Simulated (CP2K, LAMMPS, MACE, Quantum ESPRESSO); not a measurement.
# Pressure against volume in a static frame of amorphous polyethylene with carbon dioxide (capped chains of 6 units) from 540 K (106 atoms), QE, PBE+D3(BJ)

Density of this cell: 0.777 g/cm³. The cell holds 106 atoms: 34 C, 60 H and 12 O. Cell: a = 11.220 Å, b = 11.220 Å, c = 11.220 Å, α = 90.0°, β = 90.0°, γ = 90.0°. 2 polyethylene chains of 6 units with methyl end groups, 6 carbon dioxide placed at random, at 0.777 g/cm³; overlaps pushed apart, then 20 ps at 800 K with MMFF94 bonds, angles, torsions, charges and radii (Halgren, J. Comput. Chem. 17, 490 (1996)) in harmonic and 12-6 forms. Snapshot after 30 ps at 540 K and fixed volume. Then the atoms were relaxed with MACE MPA-0 medium in the fixed cell. Then the atoms were relaxed with CP2K double zeta, PBE+D3(BJ). That run stopped short of its end.

Calculated with Quantum ESPRESSO 7.5: PBE+D3(BJ); plane waves, SSSP efficiency, 60/480 Ry; k-points Γ. The unchanged cell has V0 = 13.324 Å³ an atom and P0 = -0.664 GPa. It is scaled evenly, and CP2K double zeta, PBE+D3(BJ) relaxes the atoms at each volume before the single point.

| volume (Å³/atom) | pressure (GPa) |
| --- | --- |
| 12.524 | ? |
| 12.924 | -0.5523 |
| 13.723 | -0.6437 |
| 14.123 | -0.633 |

**Question.** Fit a second-order expansion in ln V to the rows given and extrapolate to the withheld row.

Worked fit:

To second order in u = ln(V/V0), P = P0 − B u + ½ B B′ u², with B the bulk modulus at V0 and B′ its pressure derivative. So v = (P − P0)/u is a line in u, with intercept −B and slope ½ B B′.

| u | v (GPa) |
| --- | --- |
| -0.0304592 | -3.67705 |
| 0.0295588 | 0.696916 |
| 0.0582689 | 0.537165 |

With n = 3: mean u = 0.0191228, mean v = -0.814323, Σ(u − ū)² = 0.0040997, Σ(u − ū)(v − v̄) = 0.21062. Slope b = 0.21062 / 0.0040997 = 51.374; intercept a = v̄ − b ū = -1.7967.

So B = 1.80 GPa and B′ = 2b/B = 57. At the withheld volume u = -0.06188, v = a + b u = -4.975 GPa, and P = P0 + u v.

Prediction at 12.524: -0.3564 GPa. The run gave -0.5277 GPa, so the fit is high by 0.17 GPa (32 % of the value).

B′ = 57 rests on three points, and the miss at the fourth puts it in doubt. Among the rows given, the largest miss of the fit is at 14.123, by 0.038 GPa (33 % of the range of the table).

Limits: Static cells at zero temperature, with the cell shape held. Some relaxations stopped short of their force threshold. The atoms follow CP2K double zeta, PBE+D3(BJ), not this level's own minimum.

Wall times in the study that this comes from, which may hold more runs than are used here (H30C17O6, 106 atoms), on shared hosts:

| program | run | level | k-mesh | basis | hardware | runs | wall time |
| --- | --- | --- | --- | --- | --- | --- | --- |
| Quantum ESPRESSO's pw.x | SCF | PBE+D3(BJ) | 1×1×1 | – | 4 MPI ranks of Arm Neoverse V1 | 5 | 86 to 92 s each |

[Hosts, paths, dates, database ids (printed as entryN), source tags and the programs' standing remarks are cut or masked in the printed files.]

[The MMFF94 radii named for the starting cell were scaled by 0.96; in molecules described by MMFF94, hydrogen bound to N, O or S took a small fixed 12-6 site in their place.]
